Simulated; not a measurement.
# Charge state −1 of V_O-Si_P in AlPO4 (P3_121), part 2 of 2

Aim: the structure, spin and electronic states of V_O-Si_P in AlPO4 (P3_121) with charge −1. The model is a cell of 72 host atoms with 1 site emptied and Si put on another atom's site.

Plane-wave PAW DFT, PBEsol; relaxation and single points of a defect supercell at fixed charge in a uniform background.

So far: The structure; Relaxation, PBEsol.

## (3) Single point on the relaxed structure

Level of this step: plane-wave PAW DFT, PBEsol; single point of a charged defect supercell on the structure relaxed with PBEsol.

The relaxed structure is kept and the sampling changed to a 2×2×2 shifted mesh. This run also reports how far each state near the gap is spread.

The sampling is now a 2×2×2 shifted mesh.

Contents of qm1.point/input.yaml:

```yaml
crystal:
  checkpoint: "../qm1.relax.run"
  host: checkpoint
total_charge: -1
basis:
  ecutwfc: 420
  xc_grid: 2
hamiltonian:
  xc: pbesol
kpoints:
  mp_grid: { grid: [2, 2, 2], shift: [0.5, 0.5, 0.5] }
scf:
  occupations: { method: fermi_dirac, width: 0.01 }
  max_iter: 100
output:
  forces: true
  eigenvalues: true
  charged_corrections:
    epsilon: [2.41, 2.41, 2.45]
    static_epsilon: 4.71
    defect_position: [0.737653, 0.706985, 0.448648]
  eigenstates: { localisation: true }
  populations: true
  band_densities: [{ bands: [v1, v1] }, { bands: [c1, c1] }]
  write_density: true
  write_potential: true
  volumetric_format: npy
checkpoint:
  read: "../qm1.relax.run"
  write: "../qm1.point.run"
  compress: false
  write_wavefunctions: false
  write_every: 100000
```

On the command line:

```sh
dft run input.yaml --threads 4 --pin off --max-ram 6594MiB --backend cpu --events-out ev --progress --plain --runs-dir out
```

Numbers of over 12 decimals in the logs are rounded to 6 here.

What it wrote:

```text
[...]
crystal.checkpoint: the structure is that of <dir>, a `relax` run, at its step 9: its result, under pbesol at a charge of -1 e; 71 atoms read, 0 with a starting moment; crystal.structure_sha256 for this input is
[...]
Crystal: 71 atoms, lattice volume = 946.487 Å³
Basis set: ecut = 420 eV, 18493 PW (Γ), exchange–correlation on 144×144×150 points (8 copies of the dense FFT grid, shifted against one another)
Bands: 260, of which v1, the nominal top of the filled ones, is band 189 counted from 1 (188 counted from 0)
Symmetry: 1 space group operations
[...]
k-points: 4 of 8 (time reversal used)
[...]
SCF iter   6: F=-41479.598467 eV  HF=-41479.598466 eV  |F-HF|=1.28e-8  |Δ(HF+E_count)|=   2.01e-8  Δρ=1.55e-6  dr2=2.57e-8  ethr=2.65e-11  ⟨swp⟩=13.8  Hψ=7595  notcnv=0
SCF 1 converged in 6 iterations: F = -41479.598467 eV  dr2 = 2.57e-8
[...]
SCF converged after 6 iterations
Free energy (F): -41479.598467 eV
[...]
Internal energy: -41479.598467 eV  (E = F + TS)
E sigma→0 (E₀):  -41479.598467 eV
Fermi energy:    5.936585 eV
[...]
--- Forces (eV/Å), atoms counted from 1 ---
  atom   1  Al    -0.00580534    -0.00039997     0.00133438
  atom   2  Al     0.00121775     0.00420631    -0.00181654
  [... 17 atoms left out ...]
  atom  20  Al    -0.00529270    -0.00028962    -0.00959785
  [... 16 atoms left out ...]
  atom  37  Al    -0.00253488     0.00151671     0.01625887
  [... 6 atoms left out ...]
  atom  44  O      0.04730403    -0.04579161     0.02904253
  [... 10 atoms left out ...]
  atom  55  Al    -0.02946492     0.03236993     0.03058586
  atom  56  Al     0.00961188    -0.00598178    -0.00504885
  [... 3 atoms left out ...]
  atom  60  Si    -0.00446491    -0.04678495    -0.05662362
  [... 1 atom left out ...]
  atom  62  O      0.00951583     0.02427981     0.01707571
  [... 1 atom left out ...]
  atom  64  O      0.01249428     0.01169053     0.00695182
  atom  65  O     -0.00375747     0.00712624    -0.01455900
  [... 5 atoms left out ...]
  atom  71  O     -0.01299208     0.01120698     0.02421572
  max |Σ_I F_I| component: 3.59e-5 eV/Å
--- Charged-cell corrections in eV (Makov–Payne, q = -1.000 e, ε = [2.410, 2.410, 2.450] of the electrons, 4.710 with the ions) ---
[...]
E_corr1          = +0.857489  (monopole, q²α_M/2ε̄L, of the cell on which ε is isotropic)
  F Makov-Payne    = n/a  (the rows are of the electrons' constant alone; dft place-levels tells what screens the charge)
[...]
--- Band table (eV) ---
[...]
[... further k-points left out ...]
--- Löwdin populations: 71 sites ---
  site symbol       q [e]
     0     Al      1.6120
     1     Al      1.6108
  [... 17 atoms left out ...]
    19     Al      1.6430
  [... 16 atoms left out ...]
    36     Al      1.6454
  [... 6 atoms left out ...]
    43      O      6.7822
  [... 10 atoms left out ...]
    54     Al      2.0593
    55     Al      1.6478
  [... 3 atoms left out ...]
    59     Si      2.7191
  [... 1 atom left out ...]
    61      O      6.8364
  [... 1 atom left out ...]
    63      O      6.8348
    64      O      6.7775
  [... 5 atoms left out ...]
    70      O      6.8361
  spilling = 0.014477 (of n_electrons = 378.000000)
--- Band densities, each state counted as filled ---
  window                                       electrons  max residual (eV)  cut levels
  bands: [v1, v1]                               2.000000             1.8e-9           0
  bands: [c1, c1]                               2.000000             2.5e-4           0
```

It took 80 s on 4 threads of Arm Neoverse V1, shared host; peak memory 4.4 GiB; 5.2 min of CPU time.

In the SCF lines HF is the Harris–Foulkes energy and dr2 the Hartree energy of the density residual, in eV; the loop may stop once dr2 is under the threshold and the program's other checks hold. Hψ counts applications of the Hamiltonian.

Under PBEsol at a 2×2×2 shifted mesh the largest force component on this structure is 0.06 eV/Å.

States next to the filling edge at the first k-point, on the run's own zero (eigenstates.tsv). The participation number counts the atoms that a state is spread over, of 71; bands count from 0.

```
spin  band  energy (eV)  occupation  participation  largest share on  share
both   183        1.829        2.00           26.8               O52   0.09
both   184        1.871        2.00           26.4               O67   0.10
both   185        2.226        2.00            4.3               O62   0.42
both   186        2.393        2.00            3.5               O71   0.38
both   187        2.639        2.00            3.7               O62   0.39
both   188        3.881        2.00            5.6              Al55   0.28
both   189        8.304        0.00           63.0               O29   0.02
both   190        8.874        0.00           43.4              Al55   0.06
both   191        8.915        0.00           53.2               O48   0.04
both   192        9.267        0.00           44.0              Al55   0.06
both   193        9.355        0.00           35.5              Al55   0.10
```

Under PBEsol at the first k-point of a 2×2×2 shifted mesh, the highest filled state is spread over 6 of 71 atoms, and the lowest empty one, 4.42 eV above it, is spread over 63 of 71 atoms.

Löwdin populations of the atoms near the centre, and their excess over far atoms of the same element, which can also hold differences between inequivalent host sites (the log counts sites from 0):

```
atom  distance from the centre (Å)  electrons  excess
Si60                          0.49      2.719       -
 O62                          1.69      6.836   0.043
 O71                          1.86      6.836   0.043
 O64                          2.01      6.835   0.041
Al55                          2.13      2.059   0.445
Al37                          3.17      1.645   0.031
 O44                          3.20      6.782  -0.011
 O65                          3.29      6.777  -0.016
```

Smooth density of the highest filled band in the bc plane at fractional x = 0.738, through the centre, with atoms of Al and P and O and Si within 0.45 Å of it.

Ten steps, logarithmic in the rise over the least value, from '_' (0.00 Å⁻³) to '@' (0.37 Å⁻³), each cell a mean:
```
________________________________________________________
________________________________________________________
________________________________________________________
________________________________________________________
________________________________________________________
________________________________________________________
__________________________________________..____________
________________________________________........________
________________________________________..::::....______
__________________________________________........______
______________________________..::::::__..______......__
..__________________..::..__::==++****==::::____..::::..
..______________..__::++==__==**##%%@@%%++::::--::====--
::____::::..____....::++==..++##%%@@@@@@##--==##**==++--
..____::::--..________......--**%%@@@@%%##----####--::::
__________..______________::----**%%%%##++::__----::____
__________________________..::::==**++++--..____..______
______________________________..::----::..______________
________________________________________________________
________________________________________________________
________________________________________________________
________________________________________________________
________________________________________________________
________________________________________________________
```
Columns run along b (10.0 Å), rows up along c (11.0 Å). Atoms in or near the plane, at fractional coordinates: Al at (0.99, 0.33), Al at (0.26, 0.00), P at (0.00, 0.83), P at (0.26, 0.50), O at (0.12, 0.89), O at (0.14, 0.40), Al at (0.52, 0.35), Al at (0.77, 0.00), P at (0.50, 0.83), Si at (0.74, 0.49), O at (0.89, 0.42), O at (0.63, 0.89), O at (0.94, 0.94).

Smooth density of the lowest empty band in the bc plane at fractional x = 0.738, through the centre, with atoms of Al and P and O and Si within 0.45 Å of it.

Ten steps, logarithmic in the rise over the least value, from '_' (0.02 × 1e-2 Å⁻³) to '@' (2.22 × 1e-2 Å⁻³), each cell a mean:
```
--==----======++++--==**++__----::::----======--==****..
==----####==--++++::**%%##::==----##%%++--++++..**%%##--
++==++@@@@**::++++::--++==--++==++@@@@##::====::::++==--
--++==++**--::==++==--====--::==--++**--..--========++==
==****==::--==++++++++++**====****--....--======++****++
++++++++====++++++++++++++==++++++==------========++++==
::--====================--::----====----------======--::
::--======----::--======----::------::::....::--------::
--========::______::======------::::..______..::--------
==========--::..__::------------::::..__........::----==
======++++++==--------::::::----------::....::::::::----
--======++**==----::....__..::--==++**==::::::..____..--
----::..----::::::--****::..--++**####**--::....====::::
--::..**%%**..::..--****::::==++**######++--__--####==..
::::..**%%**..__..__......::::--++******++--__::++++--..
::::..::--::__..::::::----::....==++++==--::............
::--==--::::----------------::--==++======------======--
====================----------====++++==========++++++==
----==========------------::::--==================++====
----====++==--::::----------::----======------==========
====++++++++--..__::--======--======++==--::::--==++====
++++++******++--::--============++++++++==----==++++++++
++++****####**================++++******++====++++======
==++++**##**++======--....::====++++****++====++--....::
```
Columns run along b (10.0 Å), rows up along c (11.0 Å). Atoms in or near the plane, at fractional coordinates: Al at (0.99, 0.33), Al at (0.26, 0.00), P at (0.00, 0.83), P at (0.26, 0.50), O at (0.12, 0.89), O at (0.14, 0.40), Al at (0.52, 0.35), Al at (0.77, 0.00), P at (0.50, 0.83), Si at (0.74, 0.49), O at (0.89, 0.42), O at (0.63, 0.89), O at (0.94, 0.94).

Electrostatic potential energy in the bc plane at fractional x = 0.738, through the centre, with atoms of Al and P and O and Si within 0.45 Å of it. With pseudopotentials it is smooth inside the atoms' cores, unlike the true potential.

Ten even steps from '0' (-46 eV) to '9' (10 eV), each cell a mean:
```
9999766666756999997666666568
7885466678533778753566785236
1352148899865213410388998642
0045589999972000344799999720
0158999999973000589999999730
4689999999987546899999999875
8999999999999989999999999999
9999999999999999999999999999
9999999999999999999999999999
9999988789999999999989999999
9999863247999999998656899999
9999720006899999985101589999
9998730015447999985000475799
8884224567436777887534742378
6663127899877666679888964566
7667679999986687679999999767
7668999999997666679999999767
6689999999999877899999999876
8999999999999999999999999998
9999999999999999999999999999
9999999999999999999999999999
9999988789999999999887889999
9999866667999999998666678999
9999756766899999997567668999
```
Columns run along b (10.0 Å; values clipped at the 3rd and 97th percentile), rows up along c (11.0 Å). Atoms in or near the plane, at fractional coordinates: Al at (0.99, 0.33), Al at (0.26, 0.00), P at (0.00, 0.83), P at (0.26, 0.50), O at (0.12, 0.89), O at (0.14, 0.40), Al at (0.52, 0.35), Al at (0.77, 0.00), P at (0.50, 0.83), Si at (0.74, 0.49), O at (0.89, 0.42), O at (0.63, 0.89), O at (0.94, 0.94).

From the caveats of place-levels on the PBEsol run of this state at a 2×2×2 shifted mesh, each cut to its opening words:

- charge −1: how wide its charge is, is not read beside other atoms or cores, and a band state would take no correction
- charge −1: its displacements don't fall off away from the defect: farther atoms stand 0.06 Å off the host's places

## (4) Summary of results

| Quantity | Value |
| --- | --- |
| charge | −1 |
| total moment | none, the run has no spin polarisation |
| energy gained in the first finished relaxation of this state as set up | 2.86 eV, from the randomly displaced start |
| largest displacement from the ideal sites | 0.39 Å |
| atoms nearest to the centre | Si 0.49, O 1.69, O 1.86, O 2.01, Al 2.13, Al 3.17, O 3.20 Å |
| correction by place-levels, image charge and alignment (PBEsol) | 0.48 eV |
| highest filled state at the first k-point | spread over 6 of 71 atoms |
| lowest empty state at the first k-point | 4.42 eV above it, spread over 63 of 71 atoms |

**Reading.** At charge −1 the cell relaxes by 2.86 eV from its start (a figure that depends in part on that start) in its first finished relaxation; after the last one (PBEsol) atoms stand up to 0.39 Å from the ideal sites; at the first k-point the highest filled state is spread over 6 of 71 atoms and the lowest empty one lies 4.42 eV above it. place-levels (PBEsol) holds charge −1 at 0 μB (lowest) and 2 μB (3.91 eV over the lowest), and puts (0/−1) at 2.56 eV (no change of the lowest state) above the valence top, with a gap of 5.66 eV. The energy fell by 2.865 eV from the randomly displaced start; against the sites as typed, O62 ends farthest off, by 0.39 Å. What this leaves open: PBEsol makes the gap too small and tends to spread out bound carriers.

[Logs are printed without paths, hosts, clocks, repeated set-up lines and the standing remarks that a program may print on its own settings, such as how far it seeks lower states.]

[Hosts, paths, dates, database ids (printed as entryN), source tags and the programs' standing remarks are cut or masked in the printed files.]

[A defect's name tells the site on which it was built; relaxed atoms can leave that site.]

[For some hosts the program warned that the k-mesh of the response run may be too coarse for force constants and the static dielectric constant; such warnings are not shown here.]
